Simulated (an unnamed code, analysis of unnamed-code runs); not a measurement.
**V_S (+1) in a 90-atom cell of MgS (Fm-3m)**

One charge state (+1) of a vacancy in MgS (Fm-3m), run in a cell of 90 host atoms with 1 S taken out.

Method: plane-wave PAW DFT, PBEsol; relaxation and single points of a defect supercell at fixed charge in a uniform background, in the unnamed code.

### Step 1. Set-up

The cell holds 89 atoms: 45 Mg and 44 S. Its edges and angles: a = 10.992 Å, b = 10.992 Å, c = 18.321 Å, α = 60.0°, β = 60.0°, γ = 60.0°. It derives from MgS (space group Fm-3m). Nearest the centre at fractional (0.500, 0.500, 0.500): Mg84 at 2.59 Å, Mg76 at 2.59 Å, Mg56 at 2.59 Å, Mg74 at 2.59 Å, Mg54 at 2.59 Å, Mg46 at 2.59 Å, S47 at 3.66 Å, S38 at 3.66 Å. The cell carries charge +1.

As a file:

```xyz
89
Lattice="0.0000 7.7729 7.7729 7.7729 0.0000 7.7729 12.9548 12.9548 0.0000" Properties=species:S:1:pos:R:3 pbc="T T T"
Mg    0.0000    0.0000    0.0000
S     2.5910    2.5910    2.5910
Mg    2.5910    2.5910    0.0000
S     5.1819    5.1819    2.5910
Mg    5.1819    5.1819    0.0000
S     7.7729    7.7729    2.5910
Mg    7.7729    7.7729    0.0000
S    10.3638   10.3638    2.5910
Mg   10.3638   10.3638    0.0000
S    12.9548   12.9548    2.5910
Mg    2.5910    0.0000    2.5910
S     5.1819    2.5910    5.1819
Mg    5.1819    2.5910    2.5910
S     7.7729    5.1819    5.1819
Mg    7.7729    5.1819    2.5910
S    10.3638    7.7729    5.1819
Mg   10.3638    7.7729    2.5910
S    12.9548   10.3638    5.1819
Mg   12.9548   10.3638    2.5910
S    15.5457   12.9548    5.1819
Mg    5.1819    0.0000    5.1819
S     7.7729    2.5910    7.7729
Mg    7.7729    2.5910    5.1819
S    10.3638    5.1819    7.7729
Mg   10.3638    5.1819    5.1819
S    12.9548    7.7729    7.7729
Mg   12.9548    7.7729    5.1819
S    15.5457   10.3638    7.7729
Mg   15.5457   10.3638    5.1819
S    18.1367   12.9548    7.7729
Mg    0.0000    2.5910    2.5910
S     2.5910    5.1819    5.1819
Mg    2.5910    5.1819    2.5910
S     5.1819    7.7729    5.1819
Mg    5.1819    7.7729    2.5910
S     7.7729   10.3638    5.1819
Mg    7.7729   10.3638    2.5910
S    10.3638   12.9548    5.1819
Mg   10.3638   12.9548    2.5910
S    12.9548   15.5457    5.1819
Mg    2.5910    2.5910    5.1819
S     5.1819    5.1819    7.7729
Mg    5.1819    5.1819    5.1819
S     7.7729    7.7729    7.7729
Mg    7.7729    7.7729    5.1819
Mg   10.3638   10.3638    5.1819
S    12.9548   12.9548    7.7729
Mg   12.9548   12.9548    5.1819
S    15.5457   15.5457    7.7729
Mg    5.1819    2.5910    7.7729
S     7.7729    5.1819   10.3638
Mg    7.7729    5.1819    7.7729
S    10.3638    7.7729   10.3638
Mg   10.3638    7.7729    7.7729
S    12.9548   10.3638   10.3638
Mg   12.9548   10.3638    7.7729
S    15.5457   12.9548   10.3638
Mg   15.5457   12.9548    7.7729
S    18.1367   15.5457   10.3638
Mg    0.0000    5.1819    5.1819
S     2.5910    7.7729    7.7729
Mg    2.5910    7.7729    5.1819
S     5.1819   10.3638    7.7729
Mg    5.1819   10.3638    5.1819
S     7.7729   12.9548    7.7729
Mg    7.7729   12.9548    5.1819
S    10.3638   15.5457    7.7729
Mg   10.3638   15.5457    5.1819
S    12.9548   18.1367    7.7729
Mg    2.5910    5.1819    7.7729
S     5.1819    7.7729   10.3638
Mg    5.1819    7.7729    7.7729
S     7.7729   10.3638   10.3638
Mg    7.7729   10.3638    7.7729
S    10.3638   12.9548   10.3638
Mg   10.3638   12.9548    7.7729
S    12.9548   15.5457   10.3638
Mg   12.9548   15.5457    7.7729
S    15.5457   18.1367   10.3638
Mg    5.1819    5.1819   10.3638
S     7.7729    7.7729   12.9548
Mg    7.7729    7.7729   10.3638
S    10.3638   10.3638   12.9548
Mg   10.3638   10.3638   10.3638
S    12.9548   12.9548   12.9548
Mg   12.9548   12.9548   10.3638
S    15.5457   15.5457   12.9548
Mg   15.5457   15.5457   10.3638
S    18.1367   18.1367   12.9548
```

Screening for the image-charge correction: ε∞ = 5.53, ε0 = 14.81, from a response run on this crystal (DFPT, PBEsol) at that run's own cell.

The cell's shortest repeat is 11.0 Å.

The run is spin-polarised, with the moment locked to 1 μB.

### Step 2. Relaxation, PBEsol

Random displacements of about 0.05 Å break the site symmetry at the start, so that the relaxation can reach a distorted minimum if there is one. Forces are taken at the zone centre alone. The cell holds 1 electron fewer than the neutral one, with a uniform background that keeps it neutral on the whole. The electron count is odd, so at least one spin is unpaired; this run locks the moment at 1 μB.

qp1_M1.relax_smeared/input.yaml reads:

```yaml
crystal:
  lattice:
    - [0.0, 2.59095128, 2.59095128]
    - [2.59095128, 0.0, 2.59095128]
    - [2.59095128, 2.59095128, 0.0]
  atoms:
    - { symbol: Mg, position: [0.0, 0.0, 0.0] }
    - { symbol: S, position: [0.5, 0.5, 0.5] }
  supercell: [3, 3, 5]
  defects: [{ vacancy: 45 }]
total_charge: 1
basis:
  ecutwfc: 420
  xc_grid: 2
hamiltonian:
  xc: pbesol
kpoints:
  mp_grid: { grid: [1, 1, 1] }
magnetization:
  spin_polarized: true
  initial_magnetization: 1
  spin_locking: { lock_magnetization: hard }
scf:
  occupations: { method: fermi_dirac, width: 0.01 }
  max_iter: 60
output:
  forces: true
  charged_corrections: { epsilon: 5.53, static_epsilon: 14.81 }
relax:
  f_tol: 0.01
  max_steps: 80
  random_displacement: { amplitude: 0.05, seed: 7 }
checkpoint:
  write: "../qp1_M1.relax_smeared.run"
  compress: false
  write_wavefunctions: true
  write_every: 100000
```

The run is started by

```console
$ dft run input.yaml --threads 4 --pin off --max-ram 7536MiB --backend cpu --events-out ev --progress --plain --runs-dir out
```

Numbers of over 12 decimals in the logs are rounded to 6 here.

The program printed:

```text
[... repeated set-up lines and file paths are left out, and long positions are rounded to six places ...]
Engine: dft, x86_64-unknown-linux-gnu
Pseudopotentials: kind: paw
Pseudopotential: Mg, paw, valence charge 10, recommended cutoff 420 eV (normal), Mg.paw
Pseudopotential: S, paw, valence charge 6, recommended cutoff 420 eV (normal), S.paw
Functional definition: PBEsol
  exchange = pbesol_x
  correlation = pbesol_c
Crystal: 89 atoms, lattice volume = 1565.382 Å³
Basis set: ecut = 420 eV, 30567 PW (Γ), exchange–correlation on 150×150×250 points (8 copies of the dense FFT grid, shifted against one another)
Bands: 446, of which v1, the nominal top of the filled ones, is band 357 counted from 1 (356 counted from 0)
Symmetry: 1 space group operations
k-points: 1
Non-local potential: Mg, projectors of the file, l = 0: 3, l = 1: 2, l = 2: 1
Non-local potential: S, projectors of the file, l = 0: 2, l = 1: 2, l = 2: 2
PAW form: soft (Blöchl's): semilocal exchange-correlation on the pseudo side does not see the compensation charge
PAW frozen core: Mg, regenerated for the run's functional, and the local potential with it (the file was generated under x = pbe(κ = 0.804, μ = 0.219515), c = pbe(β = 0.066725))
PAW frozen core: S, regenerated for the run's functional, and the local potential with it (the file was generated under x = pbe(κ = 0.804, μ = 0.219515), c = pbe(β = 0.066725))
PAW one-centre angular grid: Mg, 110 points (default); XC on 64 Gauss nodes
PAW one-centre angular grid: S, 110 points (default); XC on 64 Gauss nodes
Initial density: superposition of atomic densities (chi_scale 0.1, normalization cell, long waves kept (reshape's long-wave potential 0.23 eV rms))
Starting moments: Σ|m| = 1 μB on 89 of 89 sites
Initial wavefunctions: pseudopotential atomic-orbital guess
Functional: x = pbesol(κ = 0.804, μ = 0.123457), c = pbesol(β = 0.046)
iter 1 solved again at ethr=1.95e-3 eV; its pass at ethr=3.10e-3 eV (dr2=1.39e1 eV) is discarded
SCF iter   1: F=—  HF=-125110.992676 eV  |F-HF|=—  |Δ(HF+E_count)|=         —  Δρ=1.90e-2 (↑1.75e-2 ↓1.90e-2)  dr2=1.39e1  dr2_m=3.64e-2  M=1.000 μB ∫|m|=1.020 μB  β_m=0.30  ethr=1.95e-3  ⟨swp⟩=16.0  Hψ=9451  notcnv=0  defer=21
preconditioner: auto → Resta (q_TF=auto, 2.393 Å⁻¹)  ε∞=4.1  [insulator: Δε(μ)=1.073 eV  Ē_g=10.023 eV  σ=0.010 eV  W_gap=1.00  n_scr=358 (ndim 8)  ℏωp=17.6 eV  f_vac=0.000  D(μ)=0.00/eV (n_scr^D=0)  ε∞_Penn≈4.1]
spin=Collinear: Resta preconditioning applied to the charge; magnetization (m = ρ↑ − ρ↓) channel mixes plain (no charge-response kernel on spin).
SCF iter   2: F=—  HF=-125109.522767 eV  |F-HF|=—  |Δ(HF+E_count)|=    1.47e0  Δρ=1.33e-2 (↑1.23e-2 ↓1.33e-2)  dr2=6.95e0  dr2_m=2.00e-2  M=1.000 μB ∫|m|=1.023 μB  β_m=0.63  ethr=1.95e-3  ⟨swp⟩=2.0  Hψ=1042  notcnv=0  defer=146
SCF iter   3: F=—  HF=-125109.330046 eV  |F-HF|=—  |Δ(HF+E_count)|=   1.93e-1  Δρ=1.76e-3 (↑1.71e-3 ↓1.76e-3)  dr2=1.53e-1  dr2_m=3.41e-4  M=1.000 μB ∫|m|=1.062 μB  β_m=0.75  ethr=9.74e-4  ⟨swp⟩=3.5  Hψ=1372  notcnv=0  defer=164
SCF iter   4: F=—  HF=-125109.398209 eV  |F-HF|=—  |Δ(HF+E_count)|=   6.82e-2  Δρ=3.15e-4 (↑3.03e-4 ↓3.15e-4)  dr2=3.46e-3  dr2_m=1.38e-5  M=1.000 μB ∫|m|=1.064 μB  β_m=0.87  ethr=2.14e-5  ⟨swp⟩=4.5  Hψ=1177  notcnv=0  defer=163
SCF iter   5: F=—  HF=-125109.400357 eV  |F-HF|=—  |Δ(HF+E_count)|=   2.15e-3  Δρ=5.17e-5 (↑4.98e-5 ↓5.17e-5)  dr2=2.11e-4  dr2_m=1.74e-7  M=1.000 μB ∫|m|=1.062 μB  β_m=0.89  ethr=4.85e-7  ⟨swp⟩=2.0  Hψ=1368  notcnv=0  defer=163
SCF iter   6: F=—  HF=-125109.401000 eV  |F-HF|=—  |Δ(HF+E_count)|=   6.44e-4  Δρ=1.34e-5 (↑1.34e-5 ↓1.33e-5)  dr2=1.34e-5  dr2_m=7.66e-9  M=1.000 μB ∫|m|=1.062 μB  β_m=0.95  ethr=2.96e-8  ⟨swp⟩=2.0  Hψ=1606  notcnv=0  defer=163
SCF iter   7: F=-125109.401005 eV  HF=-125109.401005 eV  |F-HF|=3.03e-7  |Δ(HF+E_count)|=   4.83e-6  Δρ=3.13e-6 (↑2.98e-6 ↓3.13e-6)  dr2=1.08e-6  dr2_m=9.59e-10  M=1.000 μB ∫|m|=1.062 μB  ethr=3.51e-10  ⟨swp⟩=3.5  Hψ=2327  notcnv=0
SCF 1 converged in 7 iterations: F = -125109.401005 eV  dr2 = 1.08e-6
  greatest PAW one-centre occupation: 1.000 electrons in one spin orbital (limit 2), on the Mg atom at site 12 (counted from 0), in its partial waves of l = 0
relax step   1: F+E_penalty+E_count = -125109.40100493 eV  Δ(F+E_penalty+E_count) = +0.000e0 eV  max|allowed force component| = 6.864e-1 eV/Å  Δτ_max = 0.0000 Å  (7 SCF iters, dr2 threshold 2.50e-6 eV, accepted)
[... the SCF cycles and remarks between the steps are left out from here to the last step ...]
relax step   2: F+E_penalty+E_count = -125110.08554477 eV  Δ(F+E_penalty+E_count) = -6.845e-1 eV  max|allowed force component| = 3.080e-1 eV/Å  Δτ_max = 0.1765 Å  (5 SCF iters, dr2 threshold 2.94e-5 eV, accepted)
relax step   3: F+E_penalty+E_count = -125110.28043068 eV  Δ(F+E_penalty+E_count) = -1.949e-1 eV  max|allowed force component| = 2.281e-2 eV/Å  Δτ_max = 0.0709 Å  (6 SCF iters, dr2 threshold 5.93e-6 eV, accepted)
SCF iter   1: F=—  HF=-125110.281928 eV  |F-HF|=—  |Δ(HF+E_count)|=         —  Δρ=1.82e-4 (↑1.66e-4 ↓1.82e-4)  dr2=1.65e-3  dr2_m=2.37e-6  M=1.000 μB ∫|m|=1.066 μB  β_m=0.30  ethr=2.70e-6  ⟨swp⟩=6.0  Hψ=2126  notcnv=0  defer=162
SCF iter   2: F=—  HF=-125110.281746 eV  |F-HF|=—  |Δ(HF+E_count)|=   1.82e-4  Δρ=1.31e-4 (↑1.20e-4 ↓1.31e-4)  dr2=7.85e-4  dr2_m=1.25e-6  M=1.000 μB ∫|m|=1.066 μB  β_m=0.65  ethr=2.31e-7  ⟨swp⟩=1.0  Hψ=1026  notcnv=0  defer=162
SCF iter   3: F=—  HF=-125110.281594 eV  |F-HF|=—  |Δ(HF+E_count)|=   1.52e-4  Δρ=1.41e-5 (↑1.38e-5 ↓1.41e-5)  dr2=1.08e-5  dr2_m=2.15e-8  M=1.000 μB ∫|m|=1.066 μB  β_m=0.78  ethr=1.10e-7  ⟨swp⟩=2.0  Hψ=1353  notcnv=0  defer=162
SCF iter   4: F=—  HF=-125110.282150 eV  |F-HF|=—  |Δ(HF+E_count)|=   5.56e-4  Δρ=2.89e-6 (↑2.75e-6 ↓2.89e-6)  dr2=8.37e-7  dr2_m=1.28e-9  M=1.000 μB ∫|m|=1.066 μB  β_m=0.89  ethr=1.52e-9  ⟨swp⟩=2.0  Hψ=1351  notcnv=0  defer=162
SCF iter   5: F=-125110.282150 eV  HF=-125110.282150 eV  |F-HF|=2.00e-8  |Δ(HF+E_count)|=   5.40e-9  Δρ=6.33e-7 (↑5.69e-7 ↓6.33e-7)  dr2=5.26e-8  dr2_m=1.17e-10  M=1.000 μB ∫|m|=1.066 μB  ethr=1.40e-11  ⟨swp⟩=4.0  Hψ=2328  notcnv=0
SCF 4 converged in 5 iterations: F = -125110.282150 eV  dr2 = 5.26e-8
relax step   4: F+E_penalty+E_count = -125110.28214974 eV  Δ(F+E_penalty+E_count) = -1.719e-3 eV  max|allowed force component| = 4.279e-3 eV/Å  Δτ_max = 0.0081 Å  (5 SCF iters, accepted)
NSCF: frozen V_eff on 1 k-points
the band table was solved once a step of the walk had ended and its energy, with any forces and stress, was formed, with the checks that follow a solve (3280 applications of the Hamiltonian). They found nothing against the state; [...]
SCF converged after 5 iterations
Magnetization: 1.0000 μB (357.0000 up, 356.0000 down)
Absolute magnetization: 1.0658 μB (∫|ρ↑−ρ↓|, with the PAW one-centre terms)
Spin contamination: 0.0031 ħ² per cell (⟨S²⟩ above its minimum at these occupations)
Per-site moments (μB) at R_I (Å): [(2.0150535944273324e-6, 1.067375), (5.843123512282669e-5, 1.062013), (5.194276797206805e-6, 1.061782), [... 86 left out ...]
Free energy (F): -125110.282150 eV
Harris-Foulkes:  -125110.282150 eV  (|F-HF|=2.00e-8)
Internal energy: -125110.282150 eV  (E = F + TS)
E sigma→0 (E₀):  -125110.282150 eV
Fermi energy:    8.055097 (↑ 8.724350, ↓ 7.446094) eV
--- Per-component energies (eV) ---
  E_band       = -14874.526384
  E_kinetic    = 8232.447485
  E_local      = -75286.212809  (includes V_loc(G=0)·N_el)
  E_nonlocal   = 5558.354463
  E_hartree    = 26837.998787
  E_xc         = -5586.378926
  E_vxc        = -5606.495821  (∫ρ·V_xc dr)
  E_paw        = -38372.970889  (= ΣΔE_a)
  E_vpaw       = -1448.624579  (= ΣTr[D̂ρ^β])
  E_aug_tail   = -0.000105  (compensation charges beyond the density's cutoff)
  E_ewald      = -46498.894728
  E_core_change = 5.374571  (= ΣΔE_core)
  E_smearing   = -0.000000  (= −TS)
  E_closure    = 0.000000  (closes the sum)
  E_deformation_potential = 13.515050  (in the stress; not in F)
  Σ components = -125110.282150   (vs F -125110.282150, Δ=0.00e0)
--- Forces (eV/Å), atoms counted from 1 ---
  atom   1  Mg     0.00089477     0.00181159    -0.00133078
  atom   2  S     -0.00108722    -0.00057427     0.00077921
  [... 43 atoms left out ...]
  atom  46  Mg    -0.00060311     0.00048682     0.00427897
  atom  47  S     -0.00027814    -0.00048990    -0.00031775
  [... 6 atoms left out ...]
  atom  54  Mg    -0.00167052     0.00069700     0.00017635
  atom  55  S      0.00138197    -0.00148150    -0.00299992
  atom  56  Mg    -0.00281683     0.00154685     0.00185206
  [... 8 atoms left out ...]
  atom  65  S      0.00131830    -0.00066529    -0.00215613
  [... 8 atoms left out ...]
  atom  74  Mg    -0.00052147    -0.00122612     0.00030106
  atom  75  S      0.00123355    -0.00000369    -0.00030315
  atom  76  Mg     0.00109402    -0.00206493     0.00057000
  [... 7 atoms left out ...]
  atom  84  Mg     0.00066531    -0.00060410     0.00226091
  [... 5 atoms left out ...]
  max |Σ_I F_I| component: 5.06e-5 eV/Å
--- Charged-cell corrections in eV (Makov–Payne, q = +1.000 e, ε = 14.810) ---
  F (periodic)     = -125110.282150  (uncorrected; the corrections below are reported, never added to it)
  E_corr1          = +0.113577  (monopole, q²α_M/2εL)
  F Makov-Payne    = -125110.168573  (F + E_corr1; no measured alignment; for a localised charge, not one spread in a band: unchecked)
  no potential alignment in this run, which stands beside a crystal: run the host's input off dft write-host-input, and read the two finished runs by dft place-levels (neither reads a slab, a wire or a sheet, whose cell leaves a vacuum)
--- Band table (eV) ---
  k-point 0 ↑: bands = ["-68.0725", "-68.0723", "-68.0719", "-68.0718", [... 438 left out ...] "13.6306", "13.6498", "13.6705", "13.7654"]
  k-point 0 ↓: bands = ["-68.0663", "-68.0661", "-68.0657", "-68.0656", [... 438 left out ...] "13.6492", "13.6628", "13.7087", "13.7879"]
--- Relaxed structure (4 steps of the walk, 4 accepted, 0 SCFs on fresh bases) ---
  F+E_penalty+E_count = -125110.28214974 eV   max|allowed force component| = 4.279e-3 eV/Å
  atoms:
    - { symbol: Mg, position: [-0.000459, 0.000394, 2.5590815784950233e-5] }
    - { symbol: S, position: [0.166796, 0.167597, 0.099314] }
    [... 43 atoms left out ...]
    - { symbol: Mg, position: [0.325632, 0.326494, 0.604510] }
    - { symbol: S, position: [0.499702, 0.500497, 0.697266] }
    [... 6 atoms left out ...]
    - { symbol: Mg, position: [0.325955, 0.674140, 0.395685] }
    - { symbol: S, position: [0.499651, 0.830503, 0.499977] }
    - { symbol: Mg, position: [0.325717, 0.673999, 0.604421] }
    [... 8 atoms left out ...]
    - { symbol: S, position: [0.829669, 0.170290, 0.500032] }
    [... 8 atoms left out ...]
    - { symbol: Mg, position: [0.673336, 0.326776, 0.395694] }
    - { symbol: S, position: [0.829712, 0.500368, 0.499986] }
    - { symbol: Mg, position: [0.673181, 0.326529, 0.604413] }
    [... 7 atoms left out ...]
    - { symbol: Mg, position: [0.673342, 0.674119, 0.395637] }
    [... 5 atoms left out ...]
```

The job ended after 56 s (4 threads of Intel Xeon Platinum 8488C (Sapphire Rapids), shared host; peak memory 4 GiB).

Relaxation path:

| step | energy less that of the first step (eV) | largest force component (eV/Å) |
| --- | --- | --- |
| 1 | 0.0000 | 0.6864 |
| 2 | -0.6845 | 0.3080 |
| 3 | -0.8794 | 0.0228 |
| 4 | -0.8811 | 0.0043 |

The atoms that moved most (Å, from the sites as typed, ahead of the random displacement, the mean shift of all atoms taken out):

| atom | dx | dy | dz | length |
| --- | --- | --- | --- | --- |
| Mg46 | 0.002 | 0.001 | -0.112 | 0.112 |
| Mg56 | 0.111 | 0.001 | -0.002 | 0.111 |
| Mg76 | 0.001 | 0.111 | -0.002 | 0.111 |
| Mg84 | -0.002 | -0.002 | 0.110 | 0.111 |
| Mg54 | -0.001 | -0.110 | 0.001 | 0.110 |
| Mg74 | -0.110 | -0.001 | 0.002 | 0.110 |
| S18 | -0.036 | -0.003 | 0.036 | 0.051 |
| S38 | -0.003 | -0.036 | 0.036 | 0.051 |

The largest force component ends at 0.0043 eV/Å, within the tolerance of 0.01 eV/Å. The energy fell by 0.88 eV, counted from the randomly displaced start.

The atoms nearest to the centre after the run:

| atom | distance (Å) |
| --- | --- |
| Mg74 | 2.698 |
| Mg76 | 2.699 |
| Mg84 | 2.701 |
| Mg46 | 2.704 |
| Mg54 | 2.704 |
| Mg56 | 2.705 |
| S73 | 3.611 |
| S38 | 3.612 |
| S44 | 3.614 |
| S47 | 3.615 |
| S53 | 3.615 |
| S18 | 3.616 |
| S65 | 3.624 |
| S75 | 3.626 |
| S36 | 3.627 |
| S55 | 3.631 |

(Continued in part 2 of 2.)

[Logs are printed without paths, hosts, clocks, repeated set-up lines and the standing remarks that a program may print on its own settings, such as how far it seeks lower states.]

[Hosts, paths, dates, database ids (printed as entryN), source tags and the programs' standing remarks are cut or masked in the printed files.]

[A defect's name tells the site on which it was built; relaxed atoms can leave that site.]

[For some hosts the program warned that the k-mesh of the response run may be too coarse for force constants and the static dielectric constant; such warnings are not shown here.]
